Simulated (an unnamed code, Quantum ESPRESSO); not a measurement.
# Bands by layer and vacuum level of monolayer H-MoSe2, part 2 of 6

Aim: the bands that angle-resolved photoemission would see on monolayer H-MoSe2, and the vacuum level.

From the literature, measured:
- Band energy, valence band maximum at K above valence band at Gamma: 0.4 eV (constant-current scanning tunnelling spectroscopy; MBE-grown monolayer on graphite; 77 K; K-point edge taken as mid-point of the transition from TMD to graphite states; MoSe2 spectrum not shown in the passage). “Visualizing band offsets and edge states in bilayer–monolayer transition metal dichalcogenides lateral heterojunction”, 2016, pmc:4735610.
- Band energy, valence band maximum at K relative to Fermi level: -1.53 eV (ARPES, 70 eV photons; MBE-grown monolayer, no potassium doping; 40 K; Relative to Fermi level, which depends on doping and substrate; only differences between band energies compare with an ideal-crystal calculation). “Direct observation of the transition from indirect to direct bandgap in atomically thin epitaxial MoSe2”, 2014, arxiv:1401.3386.
- Work function, local work function difference between wire and hole regions (not absolute): 0.16 eV (field emission resonance spectroscopy with STM; MBE-grown islands on hBN nanomesh on Ru(0001); 77 K; Work function difference approximated from first field emission resonance peak; modulation imposed by underlying hBN/Ru moiré, not an absolute work function). “Band gap renormalization and work function tuning in MoSe2/hBN/Ru(0001) heterostructures”, 2016, arxiv:1609.01777.

The unnamed code and Quantum ESPRESSO 7.5; DFT, LDA, plane-wave PAW, default files, scalar-relativistic (the session's first sound run).

So far, gap on the k-mesh (eV): step 2 (the crystal that the slab is cut from) 0.851.

### Step 3. Relaxation

System of this step: MoSe2. The cell holds 3 atoms: 2 Se and 1 Mo. Its edges and angles: a = 3.292 Å, b = 3.292 Å, c = 18.226 Å, α = 90.0°, β = 90.0°, γ = 120.0°. It derives from MoSe2. How the cell was made: sheets cut from a layered crystal; 1 sheet. Regions: L1, 1 atom (1 Se); L2, 1 atom (1 Mo); L3, 1 atom (1 Se). Vacuum lies along c.

The cut or typed positions aren't at rest, and spectra shift with geometry, so the relaxation comes first. A dispersion term is on. Its parameters are those fitted for PBE, a rough choice beside LDA, which binds strongly by itself.

input.yaml

```yaml
crystal:
  lattice:
    - [3.292001893, 0.0, 0.0]
    - [-1.646000946, 2.850957268, 0.0]
    - [0.0, 0.0, 18.2255359994]
  atoms:
    - { symbol: Se, position: [0.0, 0.0, 0.588489469] }
    - { symbol: Mo, position: [0.333333333, 0.666666667, 0.499822666] }
    - { symbol: Se, position: [0.0, 0.0, 0.411510531] }
kpoints:
  mp_grid: { grid: [6, 6, 1] }
scf:
  occupations: { method: fermi_dirac, width: 0.02 }
  n_extra_bands: 8
hamiltonian:
  xc: lda
  pseudopotentials: { kind: paw }
  dispersion: d3bj
output:
  forces: true
  write_potential: true
  volumetric_format: []
relax:
  f_tol: 0.03
  max_steps: 45
  cell: { fix: [c, alpha, beta] }
```

Launch:

```sh
$ dft run input.yaml --threads 4 --pin off --max-ram 12288MiB --backend cpu --events-out ev --progress --plain --runs-dir out
```

Numbers of over 12 decimals in the logs are rounded to 6 here.

Output:

```text
Warning: the engine holds no damping parameters fitted to this dispersion correction and functional, so the run takes those fitted to pbe (hamiltonian.dispersion, under Limitations)
[...]
Crystal: 3 atoms, lattice volume = 171.053 Å³
Basis set: ecut = 420 eV, 3397 PW (Γ)
Bands: 31, of which v1, the nominal top of the filled ones, is band 23 counted from 1 (22 counted from 0)
Symmetry: 6 space group operations
[...]
k-points: 7 of 36 (time reversal used)
[...]
SCF iter   1: F=—  HF=-15612.455337 eV  |F-HF|=—  |Δ(HF+E_count)|=         —  Δρ=4.16e-3  dr2=8.82e-3  ethr=1.77e-3  ⟨swp⟩=9.0  Hψ=1080  notcnv=0
[...]
SCF iter   8: F=-15612.456424 eV  HF=-15612.456424 eV  |F-HF|=3.59e-9  |Δ(HF+E_count)|=   1.84e-8  Δρ=3.19e-6  dr2=1.26e-8  ethr=2.17e-10  ⟨swp⟩=9.3  Hψ=1460  notcnv=0
SCF 1 converged in 8 iterations: F = -15612.456424 eV  dr2 = 1.26e-8
[...]
relax step   1: F+E_penalty+E_count = -15612.45642360 eV  Δ(F+E_penalty+E_count) = +0.000e0 eV  max|allowed force component| = 4.027e-1 eV/Å  Δτ_max = 0.0000 Å  P = -0.746 GPa  Ω = 171.053 Å³  fix = [c, alpha, beta]  reactions: c +1.062 GPa  (8 SCF iters, dr2 threshold 1.00e-7 eV, accepted)
Crystal: 3 atoms, lattice volume = 154.778 Å³
Basis set: ecut = 420 eV, 3001 PW (Γ)
[...]
iter 1 solved again at ethr=1.43e-4 eV; its pass at ethr=3.10e-3 eV (dr2=6.58e-2 eV) is discarded
[...]
SCF iter   9: F=-15612.434610 eV  HF=-15612.434610 eV  |F-HF|=9.19e-9  |Δ(HF+E_count)|=   2.25e-9  Δρ=3.02e-6  dr2=1.45e-8  ethr=2.09e-10  ⟨swp⟩=8.3  Hψ=1493  notcnv=0
SCF 2 converged in 9 iterations: F = -15612.434610 eV  dr2 = 1.45e-8
[...]
relax step   2: F+E_penalty+E_count = -15612.43461003 eV  Δ(F+E_penalty+E_count) = +2.181e-2 eV  max|allowed force component| = 7.815e-1 eV/Å  Δτ_max = 0.1253 Å  P = -0.021 GPa  Ω = 154.778 Å³  energy of the carried Pulay correction = +1.102e-3 eV  fix = [c, alpha, beta]  (9 SCF iters, dr2 threshold 3.00e-7 eV, rejected (line search))
Crystal: 3 atoms, lattice volume = 162.860 Å³
Basis set: ecut = 420 eV, 3265 PW (Γ)
[...]
SCF iter  11: F=-15612.520552 eV  HF=-15612.520552 eV  |F-HF|=3.46e-11  |Δ(HF+E_count)|=  4.00e-11  Δρ=1.11e-7  dr2=8.79e-12  ethr=1.00e-12  ⟨swp⟩=7.9  Hψ=1031  notcnv=0
SCF 3 converged in 11 iterations: F = -15612.520552 eV  dr2 = 8.79e-12
relax step   3: F+E_penalty+E_count = -15612.52055176 eV  Δ(F+E_penalty+E_count) = -6.413e-2 eV  max|allowed force component| = 1.513e-2 eV/Å  Δτ_max = 0.0501 Å  P = -0.100 GPa  Ω = 162.860 Å³  energy of the carried Pulay correction = +5.411e-4 eV  fix = [c, alpha, beta]  reactions: c -0.052 GPa  (11 SCF iters, accepted)
[...]
relax step   4: F+E_penalty+E_count = -15612.52072621 eV  Δ(F+E_penalty+E_count) = -1.745e-4 eV  max|allowed force component| = 7.837e-3 eV/Å  Δτ_max = 0.0006 Å  P = +0.022 GPa  Ω = 162.394 Å³  energy of the carried Pulay correction = +5.727e-4 eV  fix = [c, alpha, beta]  reactions: c +0.017 GPa  (6 SCF iters, dr2 threshold 3.84e-8 eV, accepted)
[...]
SCF iter   8: F=-15612.520162 eV  HF=-15612.520162 eV  |F-HF|=2.91e-11  |Δ(HF+E_count)|=  3.64e-11  Δρ=5.58e-8  dr2=3.50e-12  ethr=1.00e-12  ⟨swp⟩=7.1  Hψ=1124  notcnv=0
SCF 5 converged in 8 iterations: F = -15612.520162 eV  dr2 = 3.50e-12
relax step   5: F+E_penalty+E_count = -15612.52016187 eV  Δ(F+E_penalty+E_count) = +5.643e-4 eV  max|allowed force component| = 7.930e-3 eV/Å  Δτ_max = 0.0000 Å  P = +0.021 GPa  Ω = 162.394 Å³  fix = [c, alpha, beta]  reactions: c +0.017 GPa  stress off target by 2.37e-2 GPa on what of the cell is left free  SCF on the basis re-selected at this cell (its energy is not comparable with the rows above)  (8 SCF iters)
basis re-selected at this cell: Δ(F+E_penalty+E_count) = +5.643e-4 eV, ΔP = -0.000 GPa vs the last step (what re-selecting the basis moved, of the pressure what is left beyond the Pulay correction that the steps carried, after the strain that the cell walked since its last selection, with what the two solves' SCF thresholds leave and, on support functions, any second-order correction that the steps lacked; it is no m [...]
WARN: The output density's exchange-correlation potential varies sharply where the density is thin. Do not read a vacuum level from v_tot or v_xc, or from such a field of the output density. On a cell that repeats whose density bears no net charge and no dipole along the vacuum's axis use v_es (v_loc + v_h of the components); under efield.dipole_correction with no amplitude use v_es + v_field, which holds any externa [...]
SCF converged after 8 iterations
Free energy (F): -15612.520162 eV
[...]
Internal energy: -15612.520162 eV  (E = F + TS)
E sigma→0 (E₀):  -15612.520162 eV
Fermi energy:    1.700398 eV
[...]
--- Forces (eV/Å), atoms counted from 1 ---
  atom   1  Se    -0.00000000    -0.00000000     0.00793534
  atom   2  Mo     0.00000000     0.00000000    -0.00006305
  atom   3  Se    -0.00000000    -0.00000000    -0.00785636
  max |Σ_I F_I| component: 1.59e-5 eV/Å
--- Stress (GPa, compression-positive) ---
        0.023700      -0.000000       0.000000
       -0.000000       0.023700      -0.000000
        0.000000      -0.000000       0.016671
  P = ⅓ Tr σ = 0.0214 GPa (0.214 kbar)
--- Band table (eV; the first three rows and the last of 7) ---
  k-point 0: bands = [... 19 lower, -1.1900, -0.1339, -0.1339, 0.4126, 4.0906, 4.0906, 4.3529, 4.3529, ... 4 higher]
  k-point 1: bands = [... 19 lower, -0.7964, -0.7176, -0.1076, 0.2961, 3.0629, 3.4468, 3.8006, 4.5880, ... 4 higher]
  k-point 2: bands = [... 19 lower, -1.5698, -0.8788, -0.2180, 0.0688, 2.9017, 3.1580, 4.1068, 5.1289, ... 4 higher]
  k-point 6: bands = [... 19 lower, -2.5238, -2.2336, -1.3392, 0.9133, 2.6679, 3.4499, 4.3011, 5.7718, ... 4 higher]
--- Relaxed structure (4 steps of the walk, 3 accepted, 1 SCFs on fresh bases) ---
  F+E_penalty+E_count = -15612.52016187 eV   max|allowed force component| = 7.930e-3 eV/Å   (the final SCF, on the basis selected at the relaxed cell)
  cell:  # Å, volume = 162.3943 Å³
    - [3.207598, -2.812736977892307e-10, 0]
    - [-1.603799, 2.777861, 0]
    - [0, 0, 18.2255359994]
  atoms:
    - { symbol: Se, position: [-2.3581271472827347e-17, -1.2335811399084736e-17, 0.591150] }
    - { symbol: Mo, position: [0.333333, 0.666667, 0.499941] }
[...]
```

It took 3.9 s on 4 threads of Arm Neoverse V2, shared host; peak memory 0.44 GiB.

Relaxation path:

```tsv
step	energy less that of the first step (eV)	largest force component (eV/Å)	pressure (GPa)	volume (Å³)
1	0.0000	0.4027	-0.75	171.05
2	0.0218	0.7815	-0.02	154.78
3	-0.0641	0.0151	-0.10	162.86
4	-0.0643	0.0078	0.02	162.39
5*	-0.0637	0.0079	0.02	162.39
```

Relaxation steps marked * repeat the geometry before them on a plane-wave basis chosen anew for their cell, so energy and pressure can jump there. Relaxation step 2 was tried and not accepted.

The run keeps the 6 symmetry operations that it works with, so distortions that break them were not tested.

```tsv
cell as run	before	after	change
a (Å)	3.292	3.208	-2.6 %
b (Å)	3.292	3.208	-2.6 %
```

The atoms that moved most (Å, along periodic axes as changes of fractional coordinates times the final cell, across vacuum about the mean position):

```tsv
atom	dx	dy	dz	length
Se3	0.000	0.000	-0.051	0.051
Se1	0.000	0.000	0.048	0.048
```

Final coordinates:

```xyz
3
Lattice="3.2076 0.0000 0.0000 -1.6038 2.7779 0.0000 0.0000 0.0000 18.2255" Properties=species:S:1:pos:R:3
Se    0.0000    0.0000   10.7740
Mo    0.0000    1.8519    9.1117
Se    0.0000    0.0000    7.4493
```

A gap read on the k-mesh alone can miss the band edges.

Numbers from this step:

```yaml
free_energy: -15612.5202 eV
fermi_energy: 1.700 eV
pressure: 0.02136 GPa
gap_on_the_k_mesh: 1.596 eV
ionisation_potential_upper_face: 5.522 eV
upper_vacuum_level_less_the_lowest_empty_level_kohn_sham_affinity: 3.926 eV
ionisation_potential_lower_face: 5.522 eV
```

The relaxation ends with a largest force component of 0.0079 eV/Å.

### Step 4. Bands by layer

The main run: bands along the zone's path, the projected DOS and the planar potential.

input.yaml

```yaml
crystal:
  lattice:
    - [3.20759768, -3.0e-10, 0.0]
    - [-1.6037988397, 2.7778610761, 0.0]
    - [0.0, 0.0, 18.2255359994]
  atoms:
    - { symbol: Se, position: [0.0, 0.0, 0.5911503609] }
    - { symbol: Mo, position: [0.3333333333, 0.6666666667, 0.4999409757] }
    - { symbol: Se, position: [0.0, 0.0, 0.4087313293] }
kpoints:
  mp_grid: { grid: [12, 12, 1] }
scf:
  occupations: { method: fermi_dirac, width: 0.02 }
  n_extra_bands: 8
hamiltonian:
  xc: lda
  pseudopotentials: { kind: paw }
output:
  forces: true
  write_potential: true
  volumetric_format: []
  efg: { contact_densities: true }
  dos:
    projected: true
    de: 0.05
    e_range: [-30, 12]
    method: { smearing: { sigma: 0.12, scheme: gaussian } }
  eigenstates:
    kpoints:
      - [0.33333333, 0.33333333, 0.0]
      - [0.31666667, 0.31666667, 0.0]
      - [0.3, 0.3, 0.0]
      - [0.28333333, 0.28333333, 0.0]
      - [0.26666667, 0.26666667, 0.0]
      - [0.25, 0.25, 0.0]
      # [... 40 more points ...]
      - [0.36666667, 0.26666667, 0.0]
      - [0.35, 0.3, 0.0]
    e_range: [-8.0, 6.0]
    unfold:
      supercell_matrix: [[1, 0, 0], [0, 1, 0], [0, 0, 1]]
      layers:
        axis: 3
        edges: [0.189259, 0.431534, 0.46702, 0.532862, 0.568439, 0.810623]
```

Output:

```text
Warning: the atoms were moved onto the symmetric positions of the space group found under crystal.symmetry.tolerance 1.0e-5 (fractional; no operation is sought that the atoms, as they stand in a round, miss by more than twice it, and no atom is moved by as much as it), and the run uses the moved positions. Before a round's move an operation carried an atom to 3.17e-6 Å from where it should land, the largest such dist [...]
[...]
Crystal: 3 atoms, lattice volume = 162.394 Å³
Basis set: ecut = 420 eV, 3241 PW (Γ)
Bands: 31, of which v1, the nominal top of the filled ones, is band 23 counted from 1 (22 counted from 0)
Symmetry: 12 space group operations
[...]
k-points: 19 of 144 (time reversal used)
[...]
SCF iter   1: F=—  HF=-15611.425383 eV  |F-HF|=—  |Δ(HF+E_count)|=         —  Δρ=4.66e-3  dr2=1.44e-2  ethr=1.77e-3  ⟨swp⟩=9.4  Hψ=3017  notcnv=0  defer=1
[...]
SCF iter   7: F=-15611.423751 eV  HF=-15611.423751 eV  |F-HF|=4.32e-8  |Δ(HF+E_count)|=   3.48e-7  Δρ=8.21e-6  dr2=7.97e-8  ethr=2.17e-10  ⟨swp⟩=17.1  Hψ=5198  notcnv=0
SCF 1 converged in 7 iterations: F = -15611.423751 eV  dr2 = 7.97e-8
[...]
NSCF: frozen V_eff on 48 k-points
[...]
SCF converged after 7 iterations
Free energy (F): -15611.423751 eV
[...]
Internal energy: -15611.423751 eV  (E = F + TS)
E sigma→0 (E₀):  -15611.423751 eV
Fermi energy:    1.699077 eV
[...]
--- Forces (eV/Å), atoms counted from 1 ---
  atom   1  Se     0.00000000     0.00000000     0.12940783
  atom   2  Mo    -0.00000000    -0.00000000     0.00000000
  atom   3  Se     0.00000000     0.00000000    -0.12940783
  max |Σ_I F_I| component: 1.85e-17 eV/Å
[...]
atom   1  Se V_zz =   -10.885366   η = 0.0000   by run symmetry: allowed
            electrostatic potential = -4702.563461 V   contact ρ = 261631.430605 e/Å³
  atom   2  Mo V_zz =    -6.165432   η = 0.0000   by run symmetry: allowed
            electrostatic potential = -6341.527280 V   contact ρ = 592708.074046 e/Å³
  atom   3  Se V_zz =   -10.885366   η = 0.0000   by run symmetry: allowed
            electrostatic potential = -4702.563461 V   contact ρ = 261631.430605 e/Å³
--- Band table (eV; the first three rows and the last of 19) ---
  k-point 0: bands = [... 19 lower, -1.1903, -0.1340, -0.1340, 0.4125, 4.0904, 4.0904, 4.3521, 4.3521, ... 4 higher]
  k-point 1: bands = [... 19 lower, -1.1052, -0.3075, -0.0317, 0.4048, 3.7732, 3.8336, 4.1858, 4.2460, ... 4 higher]
  k-point 2: bands = [... 19 lower, -0.7976, -0.7177, -0.1078, 0.2958, 3.0621, 3.4466, 3.7998, 4.5878, ... 4 higher]
  k-point 18: bands = [... 19 lower, -2.5247, -2.2336, -1.3396, 0.9116, 2.6677, 3.4496, 4.2995, 5.7716, ... 4 higher]
```

Elapsed: 6.9 s, on 4 threads; peak memory 0.53 GiB.

This step gave:

```yaml
free_energy: -15611.4238 eV
fermi_energy: 1.699 eV
symmetry_operations: 12
gap_on_the_k_mesh: 1.597 eV
share_of_occupied_states_in_no_projected_shell: 0.0095 of the occupied states in the window
ionisation_potential_upper_face: 5.524 eV
upper_vacuum_level_less_the_lowest_empty_level_kohn_sham_affinity: 3.927 eV
ionisation_potential_lower_face: 5.524 eV
```

A(k,E), total over k along the path and E. Zero: valence-band maximum.

Ten even steps from '0' (0.0 eV⁻¹) to '9' (5.4 eV⁻¹), each cell a mean:
```
000122220000000001222222322000
100000002212321232001232330001
222000000269997310122000013422
334555444541004555410123332233
112211224200000132245533333211
210022320000000001200000000012
000000000000000000000000000000
000000000000000000000000000000
221000000000000000000000001222
002222113333333321001334321000
000003443345664344554322200000
000221233321112354421000020000
222102103337884212312322234322
100120021351115400023221101201
334312334200000151000011223443
335544541000000004410000011222
320013100000000000253222221123
200121210000000000112200000002
245431012100000122221122233442
110000000122222100001210123111
000000000000000000000012210000
000000000000000000000000000000
```
Columns: k along the path (Å⁻¹) from 0 to 3.09; rows upwards: E (eV) from -6.91 to 4.40.

A(k,E), top over k along the path and E. Zero: valence-band maximum.

Ten even steps from '0' (0.00 eV⁻¹) to '9' (1.57 eV⁻¹), each cell a mean:
```
000112210000000001222222211000
000000002212421221000121220000
010000000269997310011000002110
222222223441003444200011000122
000100123200000121122100000000
000011220000000001100000000000
000000000000000000000000000000
000000000000000000000000000000
000000000000000000000000000000
000111112222222210001233210000
000003442223233333332111200000
000231111110001223321000020000
222102002114441101112332234222
100120010231003300011111001201
444311223100000131000001122454
234443420000000003300000001122
220012100000000000242211111122
200121110000000000002200000002
245421012100000111121133333442
100000000012121100001210123111
000000000000000000000012210000
000000000000000000000000000000
```
Columns: k along the path (Å⁻¹) from 0 to 3.09; rows upwards: E (eV) from -6.91 to 4.40.

A(k,E), middle over k along the path and E. Zero: valence-band maximum.

Ten even steps from '_' (0.01 eV⁻¹) to '@' (2.07 eV⁻¹), each cell a mean:
```
______..::::::..__________________..::::::::::::::::::______
::______________........::......::..____..::::::::--____..::
--====..__________::==**++**++::..__..::::________..==**==--
----==%%%%##++======--______--====++==......==++++++==::----
..::==--....::--==::__________..--::::**%%@@##****++====::..
--::__..::----::__________________..::..________________::--
____________________________________________________________
____________________________________________________________
++==..______________________________________________..--==++
__..--====--::..::::::::::::::::::..____....::::::::::..____
__________..----....--++++++--....--****==--::::::__________
____________..------::......::--++==::..__________..________
......____..____::--++@@@@@@++--..::::__....................
________..____..__--++::....++==______::::::....____________
....::..__..::..==::__________..==..________................
::::------::----..________________--::______________......::
....______....______________________..::::::::----::........
________....::..____________________..______________________
....::::....__..--::__________..::::::::..__________........
__________________..::--::--::..__________..________________
____________________________________________________________
____________________________________________________________
```
Columns: k along the path (Å⁻¹) from 0 to 3.09; rows upwards: E (eV) from -6.91 to 4.40.

Peaks of A(k,E) at the labelled points: for each region the eleven nearest the zero at most, each over 6 % of that point's highest, and the highest may be left out; weight and spread sum the levels within three half widths or 0.3 eV, so near peaks share levels. Peaks of the spectral function, the first 40 of 77 rows:

```tsv
point	weight on	E (eV)	A (1/eV)	weight near the peak	rms spread of levels (eV)
K	total	-5.41	4.066	1	0
K	total	-4.81	4.137	1	0
K	total	-4.23	4.128	1	0
K	total	-3.43	4.338	2	0.146
K	total	-3.15	4.311	2	0.146
K	total	-2.25	4.05	1	0
K	total	0.01	3.973	1	0
K	total	1.75	3.999	1	0
K	total	2.55	4.012	1	0
K	total	3.39	4.04	1	0
K	top	-5.41	0.989	0.242	0
K	top	-4.81	1.309	0.319	0
K	top	-4.23	1.181	0.286	0
K	top	-3.43	1.043	0.622	0.14
K	top	-3.15	1.638	0.622	0.14
K	top	-2.25	1.059	0.261	0
K	top	0.01	0.373	0.093	0
K	top	1.75	0.185	0.044	0
K	top	2.55	0.939	0.237	0
K	top	3.39	0.478	0.117	0
K	middle	-5.41	0.725	0.18	0
K	middle	-4.81	0.301	0.067	0
K	middle	-4.23	0.726	0.176	0
K	middle	-3.43	1.55	0.42	0.081
K	middle	-2.25	0.91	0.225	0
K	middle	0.01	2.788	0.704	0
K	middle	1.75	2.453	0.616	0
K	middle	2.55	1.499	0.369	0
K	middle	3.39	2.489	0.619	0
Γ	total	-5.73	3.989	1	0
Γ	total	-2.11	11.68	3	0.012
Γ	total	-1.05	8.055	2	0
Γ	total	-0.49	4.155	1	0
Γ	total	3.19	8.617	4	0.131
Γ	total	3.45	8.582	4	0.131
Γ	top	-5.73	0.807	0.202	0
Γ	top	-2.11	1.911	0.489	0.012
Γ	top	-1.05	1.116	0.276	0
Γ	top	-0.49	0.738	0.179	0
Γ	top	3.19	2.433	1.199	0.131
```

The DOS has structure finer than the step of the table below, so its rows give means over 1 eV, whole bins alone (the curve runs from -16.4 to 6.31 eV). Peaks (eV: height): total -12.5: 4.50, -3.9: 5.08, -3.2: 3.96, 2.5: 5.37; Se 4p -5.0: 2.47, -3.9: 3.02, -3.2: 2.73, -1.4: 2.44; Mo 4d -3.9: 1.43, -0.6: 1.82, 2.5: 3.27, 4.2: 1.61; Se 4s -12.5: 3.78; Mo 5s -14.3: 0.202, -13.9: 0.209, -3.8: 0.208, 5.9: 0.436.

* holds the states left over by the projection beside any projected weight of its own. The DOS by E, zero at the valence-band maximum; means over each step; values in states/eV/cell:

```tsv
E (eV)	total	Se 4p	Mo 4d	Se 4s	Mo 5s	Mo 5p*
-15	0.0599	8.1e-4	3.1e-4	0.0363	0.0223	6.9e-5
-14	0.580	0.0205	0.00893	0.401	0.144	0.00401
-13	2.33	0.0813	0.194	1.93	0.0975	0.0221
-12	1.03	0.0140	0.135	0.868	0.00733	0.00599
-11	0	0	0	0	0	0
-10	0	0	0	0	0	0
-9	0	0	0	0	0	0
-8	0	0	0	0	0	0
-7	0	0	0	0	0	0
-6	0.583	0.392	0.126	0.0160	0.0408	0.00862
-5	2.41	1.55	0.717	0.0502	0.0611	0.0367
-4	2.19	1.33	0.611	0.130	0.0751	0.0404
-3	2.37	1.41	0.865	0.0490	0.0181	0.0318
-2	2.77	1.66	0.974	0.0707	0.0117	0.0454
-1	2.82	1.52	1.19	0.0347	0.0197	0.0612
0	0.859	0.323	0.508	0.00271	0.00933	0.0162
1	0.0189	0.00787	0.00988	3.1e-4	7.9e-5	7.6e-4
2	2.86	0.894	1.80	0.0432	0.0333	0.0862
3	2.95	1.13	1.58	0.0798	0.0265	0.132
4	1.94	0.954	0.831	0.0609	1.8e-6	0.0927
5	0.578	0.102	0.125	0.0273	0.0223	0.302
```

(Continued in part 3 of 6.)

[Logs are printed without paths, hosts, clocks, repeated set-up lines and the standing remarks that a program may print on its own settings, such as how far it seeks lower states.]

[Hosts, paths, dates, database ids (printed as entryN), source tags and the programs' standing remarks are cut or masked in the printed files.]

[Maps of the electrostatic potential energy from the unnamed code leave out the sawtooth potential of an applied field or a dipole correction, so their vacuum need not be flat; work functions include it.]
